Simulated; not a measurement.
# Charge state 0 of Ga_Li in LiF (Fm-3m), part 2 of 2

Aim: the structure, spin and electronic states of Ga_Li in LiF (Fm-3m) with charge 0. The model is a cell of 54 host atoms with 1 Li taken out and 1 Ga put in.

Plane-wave PAW DFT, PBEsol; relaxation and single points of a defect supercell.

So far: Set-up; Geometry, PBEsol.

### 3. Levels and charges at this geometry

Level of this step: plane-wave PAW DFT, PBEsol; single point of a neutral defect supercell on the structure relaxed with PBEsol; PAW set soft_1.

Defect states can disperse in a cell of this size, so the energy is taken again at a 2×2×2 shifted mesh, on the relaxed structure. This run also reports how far each state near the gap is spread.

The sampling is now a 2×2×2 shifted mesh.

q0.point/input.yaml reads:

```yaml
crystal:
  checkpoint: "../q0.relax.run"
  host: checkpoint
basis:
  ecutwfc: 420
  xc_grid: 2
hamiltonian:
  xc: pbesol
  pseudopotentials: { kind: paw, paw: { folder: soft_1 }, xc_functional: pbe }
kpoints:
  mp_grid: { grid: [2, 2, 2], shift: [0.5, 0.5, 0.5] }
scf:
  occupations: { method: fermi_dirac, width: 0.01 }
  max_iter: 60
output:
  forces: true
  eigenvalues: true
  charged_corrections:
    epsilon: 2.09
    static_epsilon: 9.46
    defect_position: [0.666667, 0.666667, 0.333333]
  eigenstates: { localisation: true }
  populations: true
  band_densities: [{ bands: [v1, v1] }, { bands: [c1, c1] }]
  write_density: true
  write_potential: true
  volumetric_format: npy
checkpoint:
  read: "../q0.relax.run"
  write: "../q0.point.run"
  compress: false
  write_wavefunctions: false
  write_every: 100000
```

Launch:

```sh
dft run input.yaml --threads 4 --pin off --max-ram 7536MiB --backend cpu --events-out ev --progress --plain --runs-dir out
```

Numbers of over 12 decimals in the logs are rounded to 6 here.

The log of the run:

```text
[...]
crystal.checkpoint: the structure is that of <dir>, a `relax` run, at its step 5: its result, under pbesol at a charge of 0 e; 54 atoms read, 0 with a starting moment; crystal.structure_sha256 for this input is
[...]
Crystal: 54 atoms, lattice volume = 434.138 Å³
Basis set: ecut = 420 eV, 8441 PW (Γ), exchange–correlation on 120×120×120 points (8 copies of the dense FFT grid, shifted against one another)
Bands: 194, of which v1, the nominal top of the filled ones, is band 140 counted from 1 (139 counted from 0)
Symmetry: 1 space group operations
[...]
k-points: 4 of 8 (time reversal used)
[...]
Stability of the state it starts from, as read at its close in the unpolarized treatment: not read negative (Ritz values of 1 − χ₀K, real part plus size of imaginary part, from 1.0 to 1.3, by its mixing steps under no symmetry)
[...]
iter 1 solved again at ethr=7.89e-7 eV; its pass at ethr=3.10e-3 eV (dr2=2.21e-3 eV) is discarded
[...]
SCF iter   6: F=-30712.086970 eV  HF=-30712.086970 eV  |F-HF|=1.63e-9  |Δ(HF+E_count)|=   2.00e-7  Δρ=2.29e-6  dr2=1.48e-8  ethr=3.57e-11  ⟨swp⟩=15.8  Hψ=5320  notcnv=0
SCF 1 converged in 6 iterations: F = -30712.086970 eV  dr2 = 1.48e-8
[...]
SCF converged after 6 iterations
Free energy (F): -30712.086970 eV
[...]
Internal energy: -30712.086970 eV  (E = F + TS)
E sigma→0 (E₀):  -30712.086970 eV
Fermi energy:    7.877485 eV
[...]
--- Forces (eV/Å), atoms counted from 1 ---
  atom   1  Li     0.00236971    -0.00100414    -0.01631478
  atom   2  F      0.00512363     0.00242650     0.00023125
  [... 10 atoms left out ...]
  atom  13  Li    -0.00079230     0.00028053     0.00326219
  [... 14 atoms left out ...]
  atom  28  F      0.00072002     0.00087507    -0.02310153
  [... 3 atoms left out ...]
  atom  32  F      0.00211542    -0.01836688     0.00239352
  [... 1 atom left out ...]
  atom  34  F      0.01749687    -0.00068000     0.00070854
  [... 9 atoms left out ...]
  atom  44  F     -0.02801390    -0.00048414     0.00346414
  atom  45  Li    -0.00420992     0.00097754    -0.00324414
  atom  46  F      0.00007508     0.02282814    -0.00005864
  [... 2 atoms left out ...]
  atom  49  Li    -0.00692863    -0.00613643     0.00231544
  atom  50  F      0.00060107    -0.00349889     0.02208353
  atom  51  Ga     0.00787891    -0.00004222    -0.00206359
  [... 3 atoms left out ...]
  max |Σ_I F_I| component: 4.85e-6 eV/Å
--- Band table (eV) ---
[...]
[... further k-points left out ...]
--- Löwdin populations: 54 sites ---
  site symbol       q [e]
     0     Li      2.2204
     1      F      7.7199
  [... 10 atoms left out ...]
    12     Li      2.2212
  [... 14 atoms left out ...]
    27      F      7.6439
  [... 3 atoms left out ...]
    31      F      7.6440
  [... 1 atom left out ...]
    33      F      7.6441
  [... 9 atoms left out ...]
    43      F      7.6438
    44     Li      2.2213
    45      F      7.6440
  [... 2 atoms left out ...]
    48     Li      2.2213
    49      F      7.6439
    50     Ga     12.7478
  [... 3 atoms left out ...]
  spilling = 0.005587 (of n_electrons = 280.000000)
--- Band densities, each state counted as filled ---
  window                                       electrons  max residual (eV)  cut levels
  bands: [v1, v1]                               2.000000             1.8e-9           0
  bands: [c1, c1]                               2.000000             3.6e-4           0
```

Elapsed: 27 s, on 4 threads of Arm Neoverse V1, shared host; peak memory 1.8 GiB; 100 s of CPU time.

Reading the cycles: dr2 is the Hartree energy of the density residual (eV), the measure of convergence; HF is the Harris–Foulkes estimate of the energy, which meets the free energy F at convergence.

Under PBEsol at a 2×2×2 shifted mesh the largest force component on this structure is 0.03 eV/Å.

From eigenstates.tsv, first k-point; energies on the run's zero. The participation number counts the atoms that a state is spread over, of 54; bands count from 0.

| spin | band | energy (eV) | occupation | participation | largest share on | share |
| --- | --- | --- | --- | --- | --- | --- |
| both | 134 | 1.281 | 2.00 | 22.4 | F46 | 0.06 |
| both | 135 | 1.301 | 2.00 | 25.1 | F24 | 0.07 |
| both | 136 | 1.301 | 2.00 | 25.1 | F18 | 0.06 |
| both | 137 | 1.385 | 2.00 | 27.9 | F42 | 0.05 |
| both | 138 | 1.385 | 2.00 | 27.8 | F18 | 0.05 |
| both | 139 | 5.527 | 2.00 | 4.5 | Ga51 | 0.43 |
| both | 140 | 10.157 | 0.00 | 9.3 | Ga51 | 0.29 |
| both | 141 | 10.296 | 0.00 | 7.8 | Ga51 | 0.31 |
| both | 142 | 10.298 | 0.00 | 7.8 | Ga51 | 0.31 |
| both | 143 | 11.119 | 0.00 | 47.7 | F6 | 0.05 |
| both | 144 | 11.988 | 0.00 | 44.0 | F52 | 0.04 |

Under PBEsol at the first k-point of a 2×2×2 shifted mesh, the highest filled state is spread over 5 of 54 atoms, and the lowest empty one, 4.63 eV above it, is spread over 9 of 54 atoms.

Löwdin populations of the atoms near the centre, and their excess over far atoms of the same element, which can also hold differences between inequivalent host sites (the log counts sites from 0):

| atom | distance from the centre (Å) | electrons | excess |
| --- | --- | --- | --- |
| Ga51 | 0.00 | 12.748 | - |
| F44 | 2.24 | 7.644 | -0.076 |
| F28 | 2.25 | 7.644 | -0.076 |
| F32 | 2.25 | 7.644 | -0.076 |
| F50 | 2.25 | 7.644 | -0.076 |
| F46 | 2.25 | 7.644 | -0.076 |
| F34 | 2.25 | 7.644 | -0.076 |
| Li49 | 2.88 | 2.221 | 0.001 |

Smooth density of the highest filled band in the ac plane at fractional y = 0.667, through the centre, with atoms of Li and Ga within 0.45 Å of it.

Values in units of 1e-1 Å⁻³, 13 rows by 16 columns, each cell a mean:
```
 0.0  0.0  0.0  0.0  0.0  0.0  0.0  0.0  0.0  0.0  0.0  0.0  0.0  0.0  0.0  0.0
 0.0  0.0  0.0  0.0  0.0  0.0  0.0  0.0  0.0  0.0  0.0  0.0  0.0  0.0  0.0  0.0
 0.0  0.0  0.0  0.0  0.0  0.0  0.0  0.0  0.0  0.0  0.0  0.0  0.0  0.0  0.0  0.0
 0.0  0.0  0.0  0.0  0.0  0.0  0.0  0.0  0.0  0.0  0.0  0.0  0.0  0.0  0.0  0.0
 0.0  0.0  0.0  0.0  0.0  0.0  0.0  0.0  0.0  0.0  0.0  0.0  0.0  0.0  0.0  0.0
 0.0  0.0  0.0  0.0  0.0  0.0  0.0  0.0  0.1  0.1  0.1  0.0  0.0  0.0  0.0  0.0
 0.0  0.0  0.0  0.0  0.0  0.0  0.0  0.1  0.5  0.8  0.6  0.3  0.0  0.0  0.0  0.0
 0.0  0.0  0.0  0.0  0.0  0.0  0.0  0.2  0.9  1.8  1.1  1.3  0.5  0.1  0.0  0.0
 0.0  0.0  0.0  0.0  0.0  0.0  0.0  0.1  0.6  1.6 -4.7 -1.9  1.4  0.3  0.1  0.0
 0.0  0.0  0.0  0.0  0.0  0.0  0.0  0.0  0.1  0.7  1.3  1.2  1.7  0.6  0.1  0.0
 0.0  0.0  0.0  0.0  0.0  0.0  0.0  0.0  0.0  0.1  0.4  0.7  0.7  0.3  0.1  0.0
 0.0  0.0  0.0  0.0  0.0  0.0  0.0  0.0  0.0  0.0  0.0  0.1  0.1  0.1  0.0  0.0
 0.0  0.0  0.0  0.0  0.0  0.0  0.0  0.0  0.0  0.0  0.0  0.0  0.0  0.0  0.0  0.0
```
Columns run along a (8.5 Å), rows up along c (8.5 Å). Atoms in or near the plane, at fractional coordinates: Li at (0.01, 0.99), Li at (0.01, 0.33), Li at (0.00, 0.67), Li at (0.33, 0.00), Li at (0.33, 0.33), Li at (0.33, 0.67), Li at (0.67, 0.99), Ga at (0.67, 0.33), Li at (0.67, 0.67).

Smooth density of the lowest empty band in the ac plane at fractional y = 0.667, through the centre, with atoms of Li and Ga within 0.45 Å of it.

Ten steps, logarithmic in the rise over the least value, from '_' (0.00 Å⁻³) to '@' (0.13 Å⁻³), each cell a mean:
```
----__________________________::--::::::::::::..
....____________________________................
________________________________________........
________________________________________________
__________________....__________________________
__________________..........____________________
____________..--::..::::::::..::::______________
..__________..----::--------::::--::____________
..________......::--==========--::....__________
__________....::--==++++++++++++==--::....______
__________....::==++****######****++==::....____
__________....::==++**####%%%%####**++--::....__
____________..::==++**##%%%%%%%%%%##**++--::..__
____________..::--++**##%%%%%%##%%%%##**++--::..
::__________....--==**##%%%%##%%####%%##**++--..
--::________..------++**##%%##@@@@##%%%%##**==::
::::__________::::::==**##%%####@@%%##%%##**++--
::..____________....--++**##%%######%%%%%%**++==
--::..____________..::--==**##%%%%%%%%%%%%##++==
--::..____________....::--==**####%%%%%%##**++==
--::..______________....::--++****########**++==
--::....______________....::--==++**********++==
::......________________......::====++++++++==--
--..____________..__________..::------======--::
```
Columns run along a (8.5 Å), rows up along c (8.5 Å). Atoms in or near the plane, at fractional coordinates: Li at (0.01, 0.99), Li at (0.01, 0.33), Li at (0.00, 0.67), Li at (0.33, 0.00), Li at (0.33, 0.33), Li at (0.33, 0.67), Li at (0.67, 0.99), Ga at (0.67, 0.33), Li at (0.67, 0.67).

Electrostatic potential energy in the ac plane at fractional y = 0.667, through the centre, with atoms of Li and Ga within 0.45 Å of it. With pseudopotentials it is smooth inside the atoms' cores, unlike the true potential.

Values in eV, 13 rows by 16 columns, each cell a mean:
```
-21  -9   6   7   1 -16 -13   4   8   4 -14 -19   0   8   7  -5
  4   4   7   8   8   6   4   6   8   8   6   3   5   8   8   7
  7   8   8   6   4   6   8   8   7   4   4   7   8   7   6   5
-12   4   8   3 -15 -18   1   8   7  -6 -21  -8   6   7   0 -17
-25  -6   7   7  -6 -23 -12   5   8   2 -18 -21   0   7   5 -13
 -1   1   7   8   7   2   1   5   7   7   4   0   4   8   8   6
  7   8   8   7   7   7   8   7   5   2   3   6   7   8   7   7
 -4   6   8   4  -7  -6   5   7   1   1   4   1   5   7   3  -9
-26  -6   7   5 -14 -27  -9   5   4   2   8   8   0   6   3 -17
 -9  -4   6   8   4  -7  -6   5   7   3   2   5  -2   4   7   3
  7   7   7   8   7   7   7   7   8   7   5   2   2   6   7   8
  4   8   8   6   0   2   7   8   7   2   1   5   7   7   4   1
-20   0   7   5 -14 -24  -6   7   7  -6 -24 -12   5   8   2 -19
```
Columns run along a (8.5 Å; values clipped at the 3rd and 97th percentile), rows up along c (8.5 Å). Atoms in or near the plane, at fractional coordinates: Li at (0.01, 0.99), Li at (0.01, 0.33), Li at (0.00, 0.67), Li at (0.33, 0.00), Li at (0.33, 0.33), Li at (0.33, 0.67), Li at (0.67, 0.99), Ga at (0.67, 0.33), Li at (0.67, 0.67).

From the caveats of place-levels on the PBEsol run of this state at a 2×2×2 shifted mesh, each cut to its opening words:

- charge 0: its alignment with the host at atomic sites is doubtful: the cell is too small to show whether the defect's potential has decayed: take a larger one

### 4. What came out

| Property | Result |
| --- | --- |
| charge | 0 |
| total moment | none, the run has no spin polarisation |
| energy gained in the first finished relaxation of this state as set up | 2.67 eV, from the randomly displaced start |
| largest displacement from the ideal sites | 0.25 Å |
| neighbours of Ga51 | F 2.25, F 2.25, F 2.25, F 2.25, F 2.25, F 2.25 Å |
| move of Ga51 off its site | 0.00 Å |
| highest filled state at the first k-point | spread over 5 of 54 atoms |
| lowest empty state at the first k-point | 4.63 eV above it, spread over 9 of 54 atoms |

**Reading.** At charge 0 the cell relaxes by 2.67 eV from its start (a figure that depends in part on that start) in its first finished relaxation; after the last one (PBEsol) atoms stand up to 0.25 Å from the ideal sites; at the first k-point the highest filled state is spread over 5 of 54 atoms and the lowest empty one lies 4.63 eV above it. place-levels (PBEsol) holds charge 0 at 0 μB, and puts (+1/0) at 4.39 eV (no change of the lowest state) and (0/−1) at 8.49 eV above the valence top, with a gap of 9.06 eV. The energy fell by 2.667 eV from the randomly displaced start; against the sites as typed, F50 ends farthest off, by 0.25 Å, once the mean shift is taken out. What this leaves open: the images are only 8.5 Å apart; PBEsol makes the gap too small and tends to spread out bound carriers.

[Logs are printed without paths, hosts, clocks, repeated set-up lines and the standing remarks that a program may print on its own settings, such as how far it seeks lower states.]

[Hosts, paths, dates, database ids (printed as entryN), source tags and the programs' standing remarks are cut or masked in the printed files.]

[A defect's name tells the site on which it was built; relaxed atoms can leave that site.]

[For some hosts the program warned that the k-mesh of the response run may be too coarse for force constants and the static dielectric constant; such warnings are not shown here.]
